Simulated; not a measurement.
# ThTi2O6 (C2/m) (108 atoms) in motion, part 3 of 3

Aim: follow ThTi2O6 (C2/m) (108 atoms) for a short time with forces from DFT, then look at structure and electrons in the last frame.

Kohn-Sham DFT, PBE, PAW (set soft_2), plane waves.

The cell: 12 Th, 24 Ti and 72 O. Only the Γ point is sampled, in a cell whose shortest periodic width is 9 Å. Spin–orbit coupling is left out.

So far. Step 3 (Dynamics at 300 K): Over the second half of 150 fs the temperature averages 293 K with swings of 48 K r.m.s. The conserved energy stays within 0.086 meV/atom, peak to peak. From first frame to last O has the largest mean square displacement, 0.022 Å² at the end; the farthest move is 0.32 Å. The run spans 0.15 ps, too short for its means to be equilibrium values.

## Step 5: Single point at the last frame

The last frame is solved once more, with the analyses that the dynamics left out.

The input, input.yaml:

```yaml
crystal:
  lattice:
    - [9.822, 0.0, 0.0]
    - [0.0, 11.472, 0.0]
    - [-6.78784, 0.0, 12.32665]
  atoms:
    - { symbol: Th, position: [0.00085, 0.99801, 0.999] }
    - { symbol: Th, position: [0.49029, 0.16969, 0.99472] }
    - { symbol: Ti, position: [0.82226, 0.99784, 0.19662] }
    - { symbol: Ti, position: [0.17995, 0.99501, 0.30394] }
    - { symbol: Ti, position: [0.32228, 0.16986, 0.20257] }
    - { symbol: Ti, position: [0.67339, 0.16697, 0.30005] }
    - { symbol: O, position: [0.79349, 0.16424, 0.20109] }
    - { symbol: O, position: [0.20444, 0.16543, 0.29679] }
    - { symbol: O, position: [0.29199, 0.99731, 0.20386] }
    - { symbol: O, position: [0.70031, 0.0009, 0.2998] }
    - { symbol: O, position: [0.98374, 0.99557, 0.15942] }
    - { symbol: O, position: [0.02042, 0.97903, 0.34561] }
    - { symbol: O, position: [0.48482, 0.16619, 0.15711] }
    - { symbol: O, position: [0.53051, 0.15804, 0.34983] }
    - { symbol: O, position: [0.64769, 0.00783, 0.0528] }
    - { symbol: O, position: [0.35119, 0.99713, 0.44772] }
    - { symbol: O, position: [0.16851, 0.16054, 0.05181] }
    - { symbol: O, position: [0.85002, 0.17108, 0.44983] }
    - { symbol: Th, position: [0.99736, 0.00348, 0.49836] }
    - { symbol: Th, position: [0.5127, 0.161, 0.50192] }
    - { symbol: Ti, position: [0.82643, 0.99838, 0.70371] }
    - { symbol: Ti, position: [0.17536, 0.99989, 0.80176] }
    - { symbol: Ti, position: [0.32174, 0.1658, 0.69861] }
    - { symbol: Ti, position: [0.67508, 0.16939, 0.80163] }
    - { symbol: O, position: [0.78194, 0.16581, 0.69853] }
    - { symbol: O, position: [0.2116, 0.17205, 0.80402] }
    - { symbol: O, position: [0.28115, 0.00123, 0.70353] }
    - { symbol: O, position: [0.73627, 0.99719, 0.81086] }
    - { symbol: O, position: [0.98027, 0.00528, 0.66188] }
    - { symbol: O, position: [0.02346, 0.99954, 0.84777] }
    - { symbol: O, position: [0.48044, 0.16806, 0.66006] }
    - { symbol: O, position: [0.53009, 0.15555, 0.85119] }
    - { symbol: O, position: [0.65725, 0.00533, 0.5497] }
    - { symbol: O, position: [0.34799, 0.00355, 0.94274] }
    - { symbol: O, position: [0.15671, 0.17061, 0.55516] }
    - { symbol: O, position: [0.85181, 0.16041, 0.94824] }
    - { symbol: Th, position: [0.00598, 0.33604, 0.99737] }
    - { symbol: Th, position: [0.4897, 0.50253, 0.00486] }
    - { symbol: Ti, position: [0.81996, 0.33403, 0.19357] }
    - { symbol: Ti, position: [0.1664, 0.33198, 0.30097] }
    - { symbol: Ti, position: [0.32354, 0.50128, 0.20165] }
    - { symbol: Ti, position: [0.67658, 0.5016, 0.30963] }
    - { symbol: O, position: [0.78719, 0.50196, 0.20195] }
    - { symbol: O, position: [0.22021, 0.49687, 0.31454] }
    - { symbol: O, position: [0.28371, 0.33676, 0.19533] }
    - { symbol: O, position: [0.71686, 0.33912, 0.3053] }
    - { symbol: O, position: [0.96691, 0.33496, 0.14963] }
    - { symbol: O, position: [0.01724, 0.33101, 0.34094] }
    - { symbol: O, position: [0.48777, 0.51499, 0.16311] }
    - { symbol: O, position: [0.522, 0.5025, 0.35221] }
    - { symbol: O, position: [0.63632, 0.33632, 0.05088] }
    - { symbol: O, position: [0.3435, 0.32394, 0.44078] }
    - { symbol: O, position: [0.16792, 0.49768, 0.05273] }
    - { symbol: O, position: [0.85224, 0.51006, 0.45799] }
    - { symbol: Th, position: [0.98722, 0.33746, 0.49383] }
    - { symbol: Th, position: [0.48953, 0.49328, 0.50104] }
    - { symbol: Ti, position: [0.82382, 0.33553, 0.69746] }
    - { symbol: Ti, position: [0.17395, 0.33555, 0.80576] }
    - { symbol: Ti, position: [0.33126, 0.49667, 0.70536] }
    - { symbol: Ti, position: [0.67781, 0.50034, 0.80494] }
    - { symbol: O, position: [0.80052, 0.49962, 0.71637] }
    - { symbol: O, position: [0.21431, 0.50385, 0.80281] }
    - { symbol: O, position: [0.2941, 0.33208, 0.70901] }
    - { symbol: O, position: [0.70782, 0.32957, 0.80304] }
    - { symbol: O, position: [0.97838, 0.34329, 0.6567] }
    - { symbol: O, position: [0.00864, 0.33666, 0.84559] }
    - { symbol: O, position: [0.48104, 0.49381, 0.65947] }
    - { symbol: O, position: [0.52199, 0.50493, 0.84823] }
    - { symbol: O, position: [0.65966, 0.33444, 0.55015] }
    - { symbol: O, position: [0.32574, 0.3313, 0.95241] }
    - { symbol: O, position: [0.1576, 0.4979, 0.55811] }
    - { symbol: O, position: [0.85994, 0.49666, 0.95484] }
    - { symbol: Th, position: [0.00485, 0.66641, 0.99834] }
    - { symbol: Th, position: [0.50226, 0.83419, 0.99512] }
    - { symbol: Ti, position: [0.82456, 0.66053, 0.1968] }
    - { symbol: Ti, position: [0.17845, 0.67367, 0.3044] }
    - { symbol: Ti, position: [0.32504, 0.83489, 0.19259] }
    - { symbol: Ti, position: [0.68444, 0.83323, 0.29572] }
    [... 24 atom lines left out ...]
    - { symbol: O, position: [0.48222, 0.84581, 0.65342] }
    - { symbol: O, position: [0.51955, 0.84618, 0.84407] }
    - { symbol: O, position: [0.6567, 0.65328, 0.5554] }
    - { symbol: O, position: [0.3316, 0.68008, 0.95081] }
    - { symbol: O, position: [0.14933, 0.83893, 0.5514] }
    - { symbol: O, position: [0.84295, 0.8251, 0.94809] }
kpoints:
  mp_grid: { grid: [1, 1, 1] }
hamiltonian:
  xc: pbe
scf:
  occupations: { method: gaussian, width: 0.05 }
output:
  forces: true
  stress: true
  populations: true
  dos:
    method: { smearing: { sigma: 0.08 } }
    de: 0.1
    projected: { site_lists: { O: [O], Th: [Th], Ti: [Ti] } }
  eigenvalues: true
  write_density: true
  write_potential: true
  volumetric_format: npy
```

Run with:

```console
> dft run input.yaml --threads 4 --pin off --max-ram 8192MiB --backend cpu --events-out ev --progress --plain --runs-dir out
```

Numbers of over 12 decimals in the logs are rounded to 6 here.

What it wrote:

```text
Th: projections on atomic orbitals take those of the free atom [Xe 4f14 5d10] 5f0 6s2 6p6 6d2 7s2, of charge +0.00 (hamiltonian.pseudopotentials.projection_atoms); the dataset's partial waves leave at most 9.8e-5 of an orbital's norm unspanned inside its sphere
[...]
Crystal: 108 atoms, lattice volume = 1388.942 Å³
Basis set: ecut = 420 eV, 27193 PW (Γ), exchange–correlation on 144×160×192 points (8 copies of the dense FFT grid, shifted against one another)
Bands: 540, of which v1, the nominal top of the filled ones, is band 432 counted from 1 (431 counted from 0)
Symmetry: 1 space group operations
[...]
k-points: 1
[...]
SCF iter   1: F=—  HF=-259828.492795 eV  |F-HF|=—  |Δ(HF+E_count)|=         —  Δρ=3.29e-3  dr2=8.92e-2  ethr=1.77e-3  ⟨swp⟩=5.0  Hψ=2056  notcnv=0  defer=19
[...]
SCF iter  11: F=-259828.535785 eV  HF=-259828.535785 eV  |F-HF|=5.30e-9  |Δ(HF+E_count)|=   1.02e-8  Δρ=1.34e-6  dr2=2.60e-8  ethr=1.16e-11  ⟨swp⟩=7.0  Hψ=3272  notcnv=0
SCF 1 converged in 11 iterations: F = -259828.535785 eV  dr2 = 2.60e-8
[...]
SCF converged after 11 iterations
Free energy (F): -259828.535785 eV
[...]
Internal energy: -259828.535785 eV  (E = F + TS)
E sigma→0 (E₀):  -259828.535785 eV
Fermi energy:    9.833381 eV
[...]
--- Forces (eV/Å), atoms counted from 1 ---
  atom   1  Th    -0.57286746     0.51313432     0.63224224
  atom   2  Th    -0.45497336    -0.46353432     0.48145323
  atom   3  Ti     1.18101058     0.56611602    -0.97628897
  atom   4  Ti    -0.81925446     0.13939428     0.64838233
  atom   5  Ti     0.88258169    -0.71871796    -1.79652389
  atom   6  Ti    -0.19598702    -0.46504635     0.11700235
  atom   7  O     -0.87919710     0.95023507     0.82883269
  atom   8  O      1.13734213    -0.26384133    -0.84963571
  atom   9  O     -0.81615145     0.65167949     0.39318986
  atom  10  O      1.57893366     0.32561704    -0.53412336
  atom  11  O     -0.61246328     0.14633565    -0.15189214
  atom  12  O      0.44048131     0.65891756    -0.33394185
  atom  13  O     -0.83789295     0.38718416     1.12797544
  atom  14  O     -0.20276788     0.48733919    -1.22148302
[...]
atom 107  O      0.67114469    -0.04503306     1.11180075
  atom 108  O     -0.22593965     0.39211957    -0.57741744
  max |Σ_I F_I| component: 3.52e-5 eV/Å
--- Stress (GPa, compression-positive) ---
        0.821852       0.061605      -0.343633
        0.061605       4.590996       0.123334
       -0.343632       0.123334       1.185941
  P = ⅓ Tr σ = 2.1996 GPa (21.996 kbar)
--- Band table (eV) ---
[...]
--- Löwdin populations: 108 sites ---
  site symbol       q [e]
     0     Th     10.8886
     1     Th     10.9144
     2     Ti     10.6647
[...]
107      O      6.5356
  spilling = 0.003174 (of n_electrons = 864.000000)
```

Elapsed: 51 s, on 4 threads of Arm Neoverse V1, shared host; peak memory 2.3 GiB.

The run gave:

* free energy: -259828.5358 eV
* free energy per atom: -2405.8198 eV/atom
* SCF cycles: 11
* pressure: 2.2 GPa
* r.m.s. force component: 0.6799 eV/Å
* longest force: 2.382 eV/Å
* Fermi energy: 9.833 eV
* gap (highest filled to lowest empty level): 2.689 eV
* spilling of the projection: 0.003174

Neighbours are counted within 2.64 Å (O-Ti), 3.18 Å (O-Th), the cutoffs taken from the dynamics.

Length of the force by element and coordination:

```
element  coordination  atoms  mean length of the force (eV/Å)  spread  least  most
      O           all     72                             1.06   0.422  0.156  2.25
      O             3     48                            0.999   0.453  0.156  2.25
      O             4     24                             1.18   0.316  0.456  1.71
     Th           all     12                             1.02   0.420  0.425  2.00
     Ti           all     24                             1.24   0.430  0.518  2.38
```

Löwdin charges by element and coordination (they lack the spilled electrons, 0.025 e an atom on average):

```
element  coordination  atoms  mean charge (e)  spread   least    most
      O           all     72           -0.594  0.0552  -0.690  -0.503
      O             3     48           -0.559  0.0266  -0.616  -0.503
      O             4     24           -0.665  0.0135  -0.690  -0.628
     Th           all     12             1.11  0.0188    1.09    1.16
     Ti           all     24             1.34   0.007    1.32    1.35
```

Density of states as counts of states in windows of 1 eV (from the Fermi level), total and the larger projections:

```csv
from (eV),to (eV),total,O p,Ti d
-10,-7,0.0,0.0,0.0
-7,-6,0.1,0.1,0.0
-6,-5,64.1,44.6,11.5
-5,-4,111.9,80.7,19.8
-4,-3,79.4,61.7,8.8
-3,-2,117.9,101.1,6.5
-2,-1,58.8,51.7,1.7
-1,1,0.0,0.0,0.0
1,2,39.1,4.2,32.9
2,3,104.9,16.3,81.9
3,4,31.4,3.3,17.4
```

The curve was stored every 0.10 eV, coarse against its broadening of 0.08 eV, so these counts are rough.

Between -26 and -10 eV lie 216 more states.

The stored curve holds about 648 of the 864 electrons; the rest, give or take the few that broadening carries across the Fermi level, lie in deeper levels below its range.

The levels nearest the highest filled one (over half full), pooled over k-points and spins:

| level less the highest filled one (eV) | occupation |
| --- | --- |
| -0.106 | 2 |
| -0.0917 | 2 |
| -0.0786 | 2 |
| -0.0417 | 2 |
| -0.0112 | 2 |
| 0 | 2 |
| 2.69 | 0 |
| 2.89 | 0 |
| 2.91 | 0 |
| 3.00 | 0 |
| 3.07 | 0 |
| 3.09 | 0 |

Valence density in the ac plane at fractional y = 0.156, with atoms of Th and Ti and O within 0.2 Å of it. It is the smooth field of the valence electrons, not physical close to the nuclei.

Ten even steps from '_' (0.0 e/Å³) to '@' (8.9 e/Å³), each cell a mean:
```
______________________..........______________--++--..__
______________________........______________--**++::____
____________________________::----..________....________
__________..::::..________::****--....----..____________
________..++**--__________::::....--%%@@**..____________
________..--::____....__________..--++--..______________
______________..++%%**::____....________..--++--..______
______________==%%%%==..::++++::________::++++::________
______________..::..__..==++--..________....____________
________::--..__________....____________________________
____..--**++..______________........____________________
____..::::..____________....__......____________________
______________________............__________..--++--..__
________________________......______________::++==..____
____________________________::--::..________....________
__________..::..__________::**##--....----..____________
________::****--__________::--....--%%@@**..____________
________::==::..__......________..==**==..____..________
______________..++%%**::____....__________::++++..______
______________--%%##--....==++::________..++++::________
______________....____..--**==..__________..____________
________..::::__________....____________________________
______::****--____________........______________________
______::--::____________..........______________________
```
Columns run along a (9.8 Å), rows up along c (14.1 Å). Atoms in or near the plane, at fractional coordinates: Th at (0.49, 0.99), Ti at (0.32, 0.20), Ti at (0.67, 0.30), O at (0.79, 0.20), O at (0.20, 0.30), O at (0.48, 0.16), O at (0.53, 0.35), O at (0.17, 0.05), O at (0.85, 0.45), Th at (0.51, 0.50), Ti at (0.32, 0.70), Ti at (0.68, 0.80), O at (0.78, 0.70), O at (0.21, 0.80) and more.

Electrostatic potential energy in the ac plane at fractional y = 0.156, with atoms of Th and Ti and O within 0.2 Å of it. With pseudopotentials it is smooth inside the atoms' cores, unlike the true potential.

Values in eV, 13 rows by 16 columns, each cell a mean:
```
 13  14  15  15  13   5 -26 -41 -29  -1  12  14   6 -27 -19  11
 15  15  15  10   8  10   5   0 -23 -13   4  -4  -1   3  12  14
 15  14  -3 -29  -6   7   6   0  -9  -9 -27 -26  -3  11  14  15
 15  15  11   4 -13 -26 -16   2  -2   0  -3  -1 -21 -12  13  15
 15  14  11   0 -16 -11  -2 -27 -13   9  11   3  -5  10  15  15
 13   5 -24 -13  12  13  10  -4 -22 -24  -1  11  14  15  15  14
 12   7   3  13  14  10  -9 -44 -47 -31   3  13  13  -3  -7  11
 13  15  15  15  13   9  -2 -14 -12  -1  12  11   1 -17   1  13
 15  15   9 -11  -1  12  11  -4 -32 -15 -14 -22  -6  10  14  15
 15  14  -7 -16  -3 -11  -9   6   7  -9 -22 -12  -1  -1  13  15
 15  15  12   1 -24 -26  -8 -14 -20   7  10   3 -27 -11  14  15
 14  13   3  -7   3   9   7 -11  -4   4   9  12  14  15  15  15
 12   4 -26  -9  13  12  -2 -31 -43 -27   5  13  15  14  11  13
```
Columns run along a (9.8 Å; values clipped at the 3rd and 97th percentile), rows up along c (14.1 Å). Atoms in or near the plane, at fractional coordinates: Th at (0.49, 0.99), Ti at (0.32, 0.20), Ti at (0.67, 0.30), O at (0.79, 0.20), O at (0.20, 0.30), O at (0.48, 0.16), O at (0.53, 0.35), O at (0.17, 0.05), O at (0.85, 0.45), Th at (0.51, 0.50), Ti at (0.32, 0.70), Ti at (0.68, 0.80), O at (0.78, 0.70), O at (0.21, 0.80) and more.

Mean Löwdin charges: O -0.59, Th +1.11, Ti +1.34 e (they miss 0.32 % of the electrons, so they add up to more than the cell's charge). The largest share in the top eV of filled states is O p (88 % of the projected weight), and in the lowest eV of empty states Ti d (83 % of the projected weight).

Local excerpt of 13 atoms (numbers count through the whole input) about Ti78, which bears the longest force; x, y, z are measured from there.

```csv
atom,x,y,z,distance (Å),bonds,Löwdin charge (e),Fx,Fy,Fz (eV/Å)
Ti78,0.00,0.00,0.00,0.00,6,1.34,-2.15,0.02,1.02
O82,0.26,-1.86,0.10,1.88,4,-0.66,0.97,-0.78,-0.54
O10,0.13,1.92,0.05,1.93,4,-0.65,1.58,0.33,-0.53
O90,0.59,0.08,1.85,1.94,3,-0.53,-0.55,-0.48,-0.88
O86,-1.94,-0.13,0.51,2.01,3,-0.62,0.97,0.21,-0.03
O79,1.68,0.01,-1.26,2.10,4,-0.67,-1.28,-0.40,0.56
O85,-1.05,0.07,-1.87,2.14,3,-0.58,-0.29,-0.07,1.03
Ti3,2.03,1.89,-1.22,3.03,6,1.34,1.18,0.57,-0.98
Ti75,2.05,-1.98,-1.22,3.10,6,1.33,0.37,0.55,-0.41
Ti77,-2.83,0.02,-1.27,3.10,6,1.34,1.12,-0.07,0.70
O12,2.96,1.67,0.61,3.46,3,-0.60,0.44,0.66,-0.33
O84,2.94,-1.82,0.66,3.52,3,-0.57,1.07,-0.13,-1.24
Th91,1.77,-1.88,2.50,3.59,8,1.10,-0.48,0.31,1.10
```

The column of bonds counts only the pairs O-Ti within 2.64 Å, O-Th within 3.18 Å; other neighbours, such as metal atoms beside each other in a compound, aren't counted, and periodic images can show an atom twice.

## Step 6: Summary of results

```yaml
mean_temperature_second_half: 293.5 K
temperature_swing_second_half: 48.25 K
mean_pressure_second_half: 3.492 GPa
slope_of_the_conserved_energy_against_time_by_least_squares: -0.0121 meV/atom/ps
free_energy_per_atom: -2405.8198 eV/atom
density: 6.08 g/cm³
pressure: 2.2 GPa
r_m_s_force_component: 0.6799 eV/Å
spacing_of_highest_filled_and_lowest_empty_level: 2.689 eV
wall_time_of_the_3_dft_runs: 39 min
```

What this shows: Over the second half of 150 fs the temperature averages 293 K with swings of 48 K r.m.s. The conserved energy stays within 0.086 meV/atom, peak to peak. The run spans 0.15 ps, too short for its means to be equilibrium values. Counting bonds as in the table, 67 % of O atoms have 3, all Th atoms have 8 and all Ti atoms have 6 bonded neighbours. The highest filled and lowest empty levels differ by 2.69 eV at Γ alone; the mesh holds the band edges only if they fold onto it, so the gap at this level can be narrower or closed.

Caveats: The stress is far from hydrostatic: its diagonal is 0.8, 4.6, 1.2 GPa, compression counted positive. The pressure of 2.2 GPa is that of one thermal frame at a volume set beforehand, without the kinetic term.

[Logs are printed without paths, hosts, clocks, repeated set-up lines and the standing remarks that a program may print on its own settings, such as how far it seeks lower states.]

[Hosts, paths, dates, database ids (printed as entryN), source tags and the programs' standing remarks are cut or masked in the printed files.]
